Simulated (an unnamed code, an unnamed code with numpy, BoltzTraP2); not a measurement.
# TiO2 (Anatase): deformation potentials from strained cells, part 2 of 2

Wanted: volume and shear deformation potentials of TiO2 (Anatase), with elastic constants from the same runs.

unnamed code; DFT PBEsol, scalar-relativistic, plane waves, PAW.

So far. Step 5 (Strained cell: uniform, -0.5 %): The pressure is 2.02 GPa.

### 8. Strained cell: along z, +0.5 % (continued)

From the run's Fermi level; bands 1 to 24 are filled. Levels at the listed points:

| k1 | k2 | k3 | band 22 (eV) | band 23 (eV) | band 24 (eV) | band 25 (eV) | band 26 (eV) | band 27 (eV) |
| --- | --- | --- | --- | --- | --- | --- | --- | --- |
| 0 | 0 | 0 | -1.791 | -1.487 | -1.487 | 1.065 | 1.811 | 2.992 |
| -0.4378 | 0.4378 | 0 | -2.666 | -1.222 | -1.024 | 2.188 | 2.38 | 2.645 |
| 0 | 0 | -0.4378 | -2.666 | -1.222 | -1.024 | 2.188 | 2.38 | 2.645 |

### 9. Strained cell: along z, -0.5 %

The opposite sign, so that central differences cancel the even orders.

input.yaml

```yaml
crystal:
  lattice:
    - [-1.8921, 1.8921, 4.7335135]
    - [1.8921, -1.8921, 4.7335135]
    - [1.8921, 1.8921, -4.7335135]
  atoms:
    - { symbol: Ti, position: [0.0, 0.0, 0.0] }
    - { symbol: Ti, position: [0.75, 0.25, 0.5] }
    - { symbol: O, position: [0.2080370225, 0.2080370225, 0.0] }
    - { symbol: O, position: [0.9580370225, 0.4580370225, 0.5] }
    - { symbol: O, position: [0.5419629775, 0.0419629775, 0.5] }
    - { symbol: O, position: [0.7919629775, 0.7919629775, 0.0] }
kpoints:
  mp_grid: { grid: [8, 8, 8] }
hamiltonian:
  xc: pbesol
scf:
  occupations: { method: gaussian, width: 0.01 }
  n_extra_bands: 8
output:
  forces: true
  stress: true
  eigenvalues: true
  eigenstates:
    kpoints:
      - [0.0, 0.0, 0.0]
      - [-0.437827288, 0.437827288, 0.0]
      - [0.0, 0.0, -0.437827288]
  write_potential: true
  volumetric_format: npy
relax:
  adjacent_minimum: "off"
  f_tol: 0.002
  max_steps: 30
```

Launch:

```bash
> dft run input.yaml --threads 4 --pin off --max-ram 16384MiB --backend cpu --events-out ev --progress --plain --runs-dir out
```

Numbers of over 12 decimals in the logs are rounded to 6 here.

What it wrote:

```text
[...]
Crystal: 6 atoms, lattice volume = 67.785 Å³
Basis set: ecut = 420 eV, 1299 PW (Γ), exchange–correlation on 80×80×80 points (8 copies of the dense FFT grid, shifted against one another)
Bands: 32, of which v1, the nominal top of the filled ones, is band 24 counted from 1 (23 counted from 0)
Symmetry: 16 space group operations
[...]
F+E_penalty+E_count = -7199.73099573 eV   max|allowed force component| = 8.640e-4 eV/Å
  atoms:
    - { symbol: Ti, position: [0, 0, 0] }
    - { symbol: Ti, position: [0.750000, 0.250000, 0.500000] }
    - { symbol: O, position: [0.208668, 0.208668, 0] }
    - { symbol: O, position: [0.958668, 0.458668, 0.500000] }
    - { symbol: O, position: [0.541332, 0.041332, 0.500000] }
    - { symbol: O, position: [0.791332, 0.791332, 0] }
[key lines of the parts left out:]
SCF converged after 4 iterations
Free energy (F): -7199.730996 eV
Fermi energy:    8.294265 eV
P = ⅓ Tr σ = -0.2232 GPa (-2.232 kbar)
```

Wall time 8.6 s (4 threads of Arm Neoverse V2, shared host); peak memory 0.46 GiB.

From the run's Fermi level; bands 1 to 24 are filled. Levels at the listed points:

| k1 | k2 | k3 | band 22 (eV) | band 23 (eV) | band 24 (eV) | band 25 (eV) | band 26 (eV) | band 27 (eV) |
| --- | --- | --- | --- | --- | --- | --- | --- | --- |
| 0 | 0 | 0 | -1.764 | -1.506 | -1.506 | 1.053 | 1.838 | 2.961 |
| -0.4378 | 0.4378 | 0 | -2.704 | -1.198 | -1.006 | 2.253 | 2.433 | 2.698 |
| 0 | 0 | -0.4378 | -2.704 | -1.198 | -1.006 | 2.253 | 2.433 | 2.698 |

### 10. Deformation potentials

Levels of different cells share no zero. Differences between bands need none; single edges are taken against the potential at the nuclei and a deep semicore band.

This step: DFT PBEsol, scalar-relativistic, plane waves, PAW (unnamed code with numpy post-processing).

Numbers from this step:

- modulus for uniform scaling (Voigt): 196.2 GPa
- conduction volume potential: 2.011 eV, from the deepest semicore band
- valence volume potential: 2.745 eV, from the deepest semicore band
- longitudinal constants: 347, 347, 193.2 GPa, along x, y and z of the run's Cartesian frame, ions relaxed
- effective acoustic potentials: 2.69, 2.74 eV, electrons and holes, as the scattering model takes them: the volume part, with a shear part where a uniaxial potential or b and d were obtained; below cubic symmetry the r.m.s. over the strain directions that were run, each counted once
- bulk modulus: 177.4 GPa
- volume deformation potential of the gap: -0.734 eV, dE_gap/dlnV
- pressure coefficient of the gap: -6.8 meV/GPa

Central differences at +-0.005; hydro per unit volume strain; mean over a degenerate set; potential at the nuclei: smooth potential under a Gaussian of 0.2 Å, mean over atoms; neither reference gives absolute potentials. Deformation, by row:

| strain | band | point | kx (Å⁻¹) | ky (Å⁻¹) | kz (Å⁻¹) | dE/d(strain), from the electrostatic potential at the nuclei (eV) | the same from the deepest semicore band (eV) | lowest branch less the mean (eV) | highest branch less the mean (eV) |
| --- | --- | --- | --- | --- | --- | --- | --- | --- | --- |
| hydro | conduction | Γ | 0 | 0 | 0 | 0.224 | 2.011 | - | - |
| hydro | valence | Γ-X 0.88 | 0.727 | -0.727 | 0 | 0.958 | 2.745 | - | - |
| xx | conduction | Γ | 0 | 0 | 0 | -0.787 | 1.212 | - | - |
| xx | valence | Γ-X 0.88 | 0.727 | -0.727 | 0 | 1.836 | 3.835 | - | - |
| zz | conduction | Γ | 0 | 0 | 0 | 2.251 | 3.61 | - | - |
| zz | valence | Γ-X 0.88 | 0.727 | -0.727 | 0 | -0.784 | 0.574 | - | - |

One per cent more volume, by uniform scaling, moves the gap of 2.07 eV by -7 meV.

### 11. Summary of results

* modulus for uniform scaling (Voigt): 196.2 GPa
* conduction volume potential: 2.011 eV, from the deepest semicore band
* valence volume potential: 2.745 eV, from the deepest semicore band
* longitudinal constants: 347, 347, 193.2 GPa, along x, y and z of the run's Cartesian frame, ions relaxed
* effective acoustic potentials: 2.69, 2.74 eV, electrons and holes, as the scattering model takes them: the volume part, with a shear part where a uniaxial potential or b and d were obtained; below cubic symmetry the r.m.s. over the strain directions that were run, each counted once
* bulk modulus: 177.4 GPa
* volume deformation potential of the gap: -0.734 eV, dE_gap/dlnV
* pressure coefficient of the gap: -6.8 meV/GPa

The gap changes by -0.73 eV per unit of uniform volume strain, and by -7 meV per GPa of hydrostatic pressure. Uniform shrinking of the cell opens the gap. Pressure strains the axes unevenly, so the pressure coefficient follows from the strain along each axis and is not the volume potential over the bulk modulus. Differences between bands need no reference. Shifts of a single edge depend on the reference, and neither one used here is absolute. The cell is held at the given size, where this functional leaves a pressure of -1.0 GPa; gaps, masses and elastic constants belong to that cell. Heavy hole masses rest on level differences of a few meV, which the changing plane-wave count disturbs at this cutoff; they can be off by a quarter. Below cubic symmetry pressure strains the axes unequally, so the pressure coefficient is built from the potentials along the axes and differs from −a/B.

[Launcher and loader lines and one remark on files are left out of these logs.]

[Logs are printed without paths, hosts, clocks, repeated set-up lines and the standing remarks that a program may print on its own settings, such as how far it seeks lower states.]

[Hosts, paths, dates, database ids (printed as entryN), source tags and the programs' standing remarks are cut or masked in the printed files.]
